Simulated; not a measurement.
# ScCu: the spin part of the Knight shift

Wanted: spin susceptibility and spin part of the Knight shift of ScCu, from the response to a Zeeman field.

Program: an electronic-structure code. Level of theory: DFT, PBE, plane-wave PAW, default files (PAW set soft_2), collinear spin, scalar-relativistic. Results are calculated unless marked as measured.

## 1. Set-up

It takes space group Pm-3m (No. 221, cubic). The conventional cell has a = 3.256 Å, b = 3.256 Å, c = 3.256 Å, α = 90.00°, β = 90.00°, γ = 90.00°. Nearest to Cu lie 8 Sc at 2.82 Å. Nearest to Sc lie 8 Cu at 2.82 Å. Farther neighbours are not listed.

The cell is an entry of the Crystallography Open Database; it need not be the form that is stable at ambient conditions.

## 2. The crystal in a Zeeman field

A field acting on the spins alone polarises the electrons at the Fermi level, and through exchange the cores. The spin density that this leaves at a nucleus gives the contact field (2μ₀/3) μB ρ_s, and its ratio to B is the isotropic contact shift K; the spin-dipolar anisotropy is not included. The field, 400 T, is far above laboratory fields so that the moment stands clear of numerical noise; it splits the spins by 46 meV, against a smearing of 100 meV. The net moment comes from states near the Fermi level, so the mesh must be dense.

File input.yaml:

```yaml
crystal:
  lattice:
    - [3.256, 0.0, 0.0]
    - [0.0, 3.256, 0.0]
    - [0.0, 0.0, 3.256]
  atoms:
    - { symbol: Cu, position: [0.0, 0.0, 0.0] }
    - { symbol: Sc, position: [0.5, 0.5, 0.5] }
kpoints:
  mp_grid: { grid: [17, 17, 17] }
scf:
  lower_state_search: "off"
  occupations: { method: fermi_dirac, width: 0.1 }
  convergence: { dr2_threshold: 1.0e-10 }
hamiltonian:
  xc: pbe
output:
  efg:
    contact_densities: true
    quadrupole_moments_barn: { Cu: -0.22, Sc: -0.22 }
  forces: true
  dos: { de: 0.02 }
  write_density: true
  write_potential: true
  elf: true
  volumetric_format: npy
magnetization:
  spin_polarized: true
  magnetic_field: 400
```

On the command line:

```bash
> dft run input.yaml --threads 2 --pin off --max-ram 4096MiB --backend cpu --events-out ev --progress --plain --runs-dir out
```

Numbers of over 12 decimals in the logs are rounded to 6 here.

Output:

```text
[a pick of lines, long numbers rounded; other set-up, energy and force rows are left out]
Functional definition: PBE
Basis set: ecut = 420 eV, 691 PW (Γ), exchange–correlation on 48×48×48 points (8 copies of the dense FFT grid, shifted against one another)
Symmetry: 48 space group operations
k-points: 165 of 4913
SCF iter   1: F=—  HF=-8770.870000 eV  |F-HF|=—  |Δ(HF+E_count)|=         —  Δρ=4.61e-1 (↑4.43e-1 ↓4.61e-1)  dr2=2.54e2  dr2_m=2.89e-2  M=0.163 μB ∫|m|=0.163 μB  β_m=1.00  ethr=3.10e-3  ⟨swp⟩=3.7  Hψ=23869  notcnv=0
preconditioner: auto → none  [metal: Δε(μ)=0.002 eV  Ē_g=3.548 eV  σ=0.100 eV  W_gap=0.00  n_scr=6 (ndim 8)  ℏωp=23.6 eV  f_vac=0.000  D(μ)=7.06/eV (n_scr^D=122)  sad-step TF]
SCF iter   2: F=—  HF=-8776.593356 eV  |F-HF|=—  |Δ(HF+E_count)|=    5.72e0  Δρ=2.23e-1 (↑2.06e-1 ↓2.23e-1)  dr2=3.50e1  dr2_m=2.73e-2  M=0.037 μB ∫|m|=0.037 μB  β_m=0.30  ethr=3.10e-3  ⟨swp⟩=4.0  Hψ=25774  notcnv=0
SCF iter   3: F=—  HF=-8763.733194 eV  |F-HF|=—  |Δ(HF+E_count)|=    1.29e1  Δρ=1.07e-1 (↑9.62e-2 ↓1.07e-1)  dr2=1.03e1  dr2_m=1.25e-2  M=0.037 μB ∫|m|=0.037 μB  β_m=0.30  ethr=3.10e-3  ⟨swp⟩=3.0  Hψ=19730  notcnv=0
SCF iter   4: F=—  HF=-8761.865792 eV  |F-HF|=—  |Δ(HF+E_count)|=    1.87e0  Δρ=4.79e-2 (↑4.07e-2 ↓4.79e-2)  dr2=2.48e0  dr2_m=5.69e-3  M=0.039 μB ∫|m|=0.039 μB  β_m=0.30  ethr=3.10e-3  ⟨swp⟩=2.2  Hψ=15978  notcnv=0
SCF iter   5: F=—  HF=-8760.267202 eV  |F-HF|=—  |Δ(HF+E_count)|=    1.60e0  Δρ=6.15e-2 (↑6.15e-2 ↓3.34e-2)  dr2=5.99e-1  dr2_m=6.42e-1  M=2.175 μB ∫|m|=2.175 μB  ethr=3.10e-3  ⟨swp⟩=2.5  Hψ=14003  notcnv=0
SCF iter   6: F=—  HF=-8761.340346 eV  |F-HF|=—  |Δ(HF+E_count)|=         —  Δρ=4.85e-2 (↑1.97e-2 ↓4.85e-2)  dr2=3.17e-1  dr2_m=3.12e-1  M=0.926 μB ∫|m|=0.927 μB  β_m=0.30  ethr=2.00e-3  ⟨swp⟩=2.0  Hψ=9695  notcnv=0
SCF iter   7: F=—  HF=-8761.379763 eV  |F-HF|=—  |Δ(HF+E_count)|=   3.94e-2  Δρ=3.20e-2 (↑3.20e-2 ↓2.38e-2)  dr2=1.48e-1  dr2_m=2.12e-1  M=0.722 μB ∫|m|=0.725 μB  β_m=0.30  ethr=1.06e-3  ⟨swp⟩=2.0  Hψ=11943  notcnv=0
SCF iter   8: F=—  HF=-8761.433717 eV  |F-HF|=—  |Δ(HF+E_count)|=   5.40e-2  Δρ=2.66e-2 (↑1.93e-2 ↓2.66e-2)  dr2=7.80e-2  dr2_m=1.47e-1  M=0.561 μB ∫|m|=0.564 μB  β_m=0.30  ethr=4.92e-4  ⟨swp⟩=2.0  Hψ=11497  notcnv=0
SCF iter   9: F=—  HF=-8761.474479 eV  |F-HF|=—  |Δ(HF+E_count)|=   4.08e-2  Δρ=1.78e-2 (↑1.62e-2 ↓1.78e-2)  dr2=9.53e-3  dr2_m=8.88e-2  M=0.463 μB ∫|m|=0.467 μB  β_m=0.30  ethr=2.60e-4  ⟨swp⟩=1.6  Hψ=9068  notcnv=0
SCF iter  10: F=—  HF=-8761.515171 eV  |F-HF|=—  |Δ(HF+E_count)|=   4.07e-2  Δρ=1.35e-2 (↑1.26e-2 ↓1.35e-2)  dr2=3.78e-2  dr2_m=4.82e-2  M=0.407 μB ∫|m|=0.412 μB  β_m=0.30  ethr=3.18e-5  ⟨swp⟩=2.0  Hψ=11969  notcnv=0
[...]
SCF iter  13: F=—  HF=-8761.575389 eV  |F-HF|=—  |Δ(HF+E_count)|=   3.05e-2  Δρ=1.67e-3 (↑1.03e-3 ↓1.67e-3)  dr2=4.64e-4  dr2_m=5.36e-4  M=0.090 μB ∫|m|=0.093 μB  β_m=0.80  ethr=2.37e-7  ⟨swp⟩=3.1  Hψ=14792  notcnv=0
SCF iter  14: F=—  HF=-8761.577132 eV  |F-HF|=—  |Δ(HF+E_count)|=         —  Δρ=2.18e-3 (↑2.18e-3 ↓1.82e-3)  dr2=4.60e-3  dr2_m=1.48e-4  M=0.033 μB ∫|m|=0.033 μB  β_m=0.80  ethr=2.37e-7  ⟨swp⟩=4.2  Hψ=21414  notcnv=0
SCF iter  15: F=—  HF=-8761.591733 eV  |F-HF|=—  |Δ(HF+E_count)|=   1.46e-2  Δρ=1.01e-2 (↑9.92e-3 ↓1.01e-2)  dr2=1.10e-1  dr2_m=3.82e-5  M=0.043 μB ∫|m|=0.043 μB  β_m=0.35  ethr=2.37e-7  ⟨swp⟩=3.0  Hψ=17977  notcnv=0  recentre
SCF iter  16: F=—  HF=-8761.576602 eV  |F-HF|=—  |Δ(HF+E_count)|=   1.51e-2  Δρ=9.58e-4 (↑9.58e-4 ↓7.31e-4)  dr2=5.73e-4  dr2_m=7.01e-5  M=0.037 μB ∫|m|=0.037 μB  β_m=0.47  ethr=2.37e-7  ⟨swp⟩=3.1  Hψ=15551  notcnv=0
SCF iter  17: F=—  HF=-8761.576580 eV  |F-HF|=—  |Δ(HF+E_count)|=   2.20e-5  Δρ=2.57e-4 (↑2.04e-4 ↓2.57e-4)  dr2=2.49e-6  dr2_m=1.63e-5  M=0.043 μB ∫|m|=0.043 μB  β_m=0.54  ethr=2.37e-7  ⟨swp⟩=2.2  Hψ=11891  notcnv=0
SCF iter  18: F=—  HF=-8761.576602 eV  |F-HF|=—  |Δ(HF+E_count)|=   2.23e-5  Δρ=8.65e-5 (↑8.65e-5 ↓4.60e-5)  dr2=8.37e-7  dr2_m=1.34e-6  M=0.048 μB ∫|m|=0.048 μB  β_m=0.77  ethr=8.30e-9  ⟨swp⟩=2.1  Hψ=10639  notcnv=0
SCF iter  19: F=—  HF=-8761.576604 eV  |F-HF|=—  |Δ(HF+E_count)|=   2.17e-6  Δρ=2.65e-5 (↑9.02e-6 ↓2.65e-5)  dr2=5.56e-7  dr2_m=3.43e-8  M=0.049 μB ∫|m|=0.049 μB  β_m=0.69  ethr=2.79e-9  ⟨swp⟩=2.0  Hψ=9495  notcnv=0
SCF iter  20: F=—  HF=-8761.576604 eV  |F-HF|=—  |Δ(HF+E_count)|=   1.63e-8  Δρ=1.76e-5 (↑1.56e-5 ↓1.76e-5)  dr2=3.60e-7  dr2_m=4.37e-10  M=0.049 μB ∫|m|=0.049 μB  β_m=0.85  ethr=1.85e-9  ⟨swp⟩=2.0  Hψ=7988  notcnv=0
SCF iter  21: F=—  HF=-8761.576604 eV  |F-HF|=—  |Δ(HF+E_count)|=   4.88e-8  Δρ=8.51e-7 (↑7.46e-7 ↓8.51e-7)  dr2=7.48e-10  dr2_m=3.76e-12  M=0.049 μB ∫|m|=0.049 μB  β_m=0.90  ethr=1.20e-9  ⟨swp⟩=1.5  Hψ=7193  notcnv=0
SCF iter  22: F=-8761.576604 eV  HF=-8761.576604 eV  |F-HF|=9.09e-12  |Δ(HF+E_count)|=  7.28e-12  Δρ=7.69e-8 (↑7.37e-8 ↓7.69e-8)  dr2=7.50e-12  dr2_m=6.74e-13  M=0.049 μB ∫|m|=0.049 μB  ethr=1.00e-12  ⟨swp⟩=3.9  Hψ=29261  notcnv=0
SCF converged after 22 iterations
Magnetization: 0.0494 μB (15.0247 up, 14.9753 down)
Absolute magnetization: 0.0496 μB (∫|ρ↑−ρ↓|, with the PAW one-centre terms)
Per-site moments (μB) at R_I (Å): [(0.010126, 1.163159), (0.020006, 1.163159)]
Free energy (F): -8761.576604 eV
Fermi energy:    12.623477 eV
--- Forces (eV/Å), atoms counted from 1 ---
--- PAW observables at the nuclei: V_zz in 10²¹ V/m², potentials from the cell's mean, atoms counted from 1 ---
  atom   1  Cu V_zz =    +0.000000   η = 0.0000   by run symmetry: forbidden   C_q = -0.0000 MHz
            electrostatic potential = -3757.610270 V   contact ρ = 147576.550155 e/Å³   contact ρ_s (e/Å³): all electrons +0.011462, valence +0.020584
  atom   2  Sc V_zz =    -0.000000   η = 0.0000   by run symmetry: forbidden   C_q = +0.0000 MHz
            electrostatic potential = -2371.380379 V   contact ρ = 48561.174033 e/Å³   contact ρ_s (e/Å³): all electrons +0.040254, valence +0.059731
--- Band table (eV; the first three rows and the last of 330) ---
  k-point 0 ↑: bands = ["-100.3652", "-57.7202", "-57.7202", "-57.7202", "-37.0903", "-15.6048", "-15.6048", "-15.6048", "5.5117", "8.8039", "8.8039", "9.6621", "9.6621", "9.6621", "13.1450", "13.1450", "15.7694", "15.7694", "15.7694", "19.3569"]
  k-point 1 ↑: bands = ["-100.3652", "-57.7203", "-57.7202", "-57.7202", "-37.0896", "-15.6128", "-15.6042", "-15.6042", "5.5682", "8.8165", "8.8194", "9.6581", "9.6581", "9.6654", "13.1384", "13.1429", "15.6706", "15.6706", "15.7664", "19.0795"]
  k-point 2 ↑: bands = ["-100.3652", "-57.7205", "-57.7202", "-57.7202", "-37.0875", "-15.6357", "-15.6023", "-15.6023", "5.7359", "8.8533", "8.8637", "9.6467", "9.6467", "9.6749", "13.1190", "13.1208", "15.4194", "15.4194", "15.7577", "18.4285"]
  k-point 164 ↓: bands = ["-100.3138", "-57.6711", "-57.6711", "-57.6711", "-36.9654", "-15.7103", "-15.7101", "-15.7101", "9.2356", "9.2459", "9.2459", "10.0409", "10.0409", "11.1652", "11.2839", "11.2839", "15.8728", "16.4791", "16.4791", "18.5985"]
```

It took 30 s on 2 threads of AMD EPYC 7R43, shared host; peak memory 0.55 GiB.

The moment is 0.0494 μB a cell, a spin susceptibility of 34.5 × 10⁻⁶ emu per mole of atoms. With 7.769 T for 1 e/Å³:

| site | nucleus | contact shift (ppm) | from valence states | rest (mostly cores) |
| --- | --- | --- | --- | --- |
| Cu | 63Cu | 223 | 400 | -177 |
| Sc | 45Sc | 782 | 1160 | -378 |

The split depends on the files: semicore shells that they treat as valence count in the first part.

Spin density in the ac plane at fractional y = 0.000, with atoms of Cu within 0.2 Å of it.

Ten even steps from '0' (0.06 × 1e-2 e/Å³) to '9' (1.64 × 1e-2 e/Å³):
```
64100000000000014
21000000000000001
10000000000000000
00000000000000000
00000000000000000
00000000000000000
00000000000000000
00000000000000000
00000000000000000
00000000000000000
00000000000000000
00000000000000000
00000000000000000
10000000000000000
21000000000000001
64100000000000014
96210000000000126
```
Columns run along a (3.3 Å), rows up along c (3.3 Å). Atoms in or near the plane, at fractional coordinates: Cu at (0.00, 0.00).

## 3. Is the response linear?

The shift is a ratio that holds only while the moment grows in step with the field, so the field is doubled.

input.yaml: that of step 2 with these lines changed.

```diff
@@ -21,9 +21,4 @@
   forces: true
-  dos: { de: 0.02 }
-  write_density: true
-  write_potential: true
-  elf: true
-  volumetric_format: npy
 magnetization:
   spin_polarized: true
-  magnetic_field: 400
+  magnetic_field: 800
```

Output:

```text
[a pick of lines, long numbers rounded; other set-up, energy and force rows are left out]
[...]
Basis set: ecut = 420 eV, 691 PW (Γ), exchange–correlation on 48×48×48 points (8 copies of the dense FFT grid, shifted against one another)
Symmetry: 48 space group operations
k-points: 165 of 4913
[...]
SCF converged after 21 iterations
Magnetization: 0.0993 μB (15.0497 up, 14.9503 down)
Absolute magnetization: 0.0997 μB (∫|ρ↑−ρ↓|, with the PAW one-centre terms)
Per-site moments (μB) at R_I (Å): [(0.020338, 1.163159), (0.040254, 1.163159)]
Free energy (F): -8761.578324 eV
Fermi energy:    12.622844 eV
--- Forces (eV/Å), atoms counted from 1 ---
[...]
atom   1  Cu V_zz =    +0.000000   η = 0.0000   by run symmetry: forbidden   C_q = -0.0000 MHz
[...]
atom   2  Sc V_zz =    +0.000000   η = 0.0000   by run symmetry: forbidden   C_q = -0.0000 MHz
[...]
```

Elapsed: 26 s, on 2 threads; peak memory 0.55 GiB.

The moment goes from 0.0494 to 0.0993 μB, a factor of 2.01, and the shift of Cu from 223 to 221 ppm. The response is linear on all sites, to 3 % of the larger of shift and valence part or 3 ppm; the largest move is +5 ppm, on Sc.

## 4. Other settings

Each row names what differs in the settings from the first run, the PAW files staying the same unless named (PBE, default files (PAW set soft_2), mesh 17×17×17, fermi dirac smearing of 0.1 eV, cutoff 420 eV, 400 T). Shifts in ppm; times on 2 threads of AMD EPYC 7R43, shared host.

```csv
run,time,χ_s (10⁻⁶ emu/mol),Cu,Sc
first run,30 s,34.5,223,782
fermi dirac 0.15 eV,28 s,39.8,78,869
50 T,33 s,34.4,223,780
volume × 0.960,29 s,33.0,296,794
fermi dirac 0.025 eV,34 s,40.4,63,788
mesh 9×9×9,9.6 s,36.0,-206,804
```

## 5. Summary of results

```yaml
63cu_contact_shift: 223 ppm
45sc_contact_shift: 782 ppm
spin_susceptibility: 34.5 × 10⁻⁶ emu per mole of atoms
```

**Reading.** The spin part of the Knight shift is 223 ppm on Cu and 782 ppm on Sc in the first run. For its size, with shifts under 60 ppm counted as 60, Cu moves most with the settings. Widening the smearing to 0.15 eV changes the shift of Cu by -145 ppm. No row of the table has a finer mesh on this cell, so the value may still hold a sampling error; the coarser mesh 9×9×9 differs by -429 ppm on Cu. Narrowing the smearing to 0.025 eV on the same mesh changes the shift of Cu by -159 ppm; a narrower smearing also needs a finer mesh, so this mixes a real change with noise. Over the rows of this table on the first cell the shift spans -206 to 223 ppm on Cu and 780 to 869 ppm on Sc. On Cu the runs differ even in sign. On Sc the cores give a negative part that offsets part of the valence part, as is usual where d states carry the induced moment. 1 further run of this session (failed, refused or on trial settings) is not shown. The orbital shift is left out; on d- and f-block metals such as Cu and Sc it can be large.

[Logs are printed without paths, hosts, clocks, repeated set-up lines and the standing remarks that a program may print on its own settings, such as how far it seeks lower states.]

[Hosts, paths, dates, database ids (printed as entryN), source tags and the programs' standing remarks are cut or masked in the printed files.]
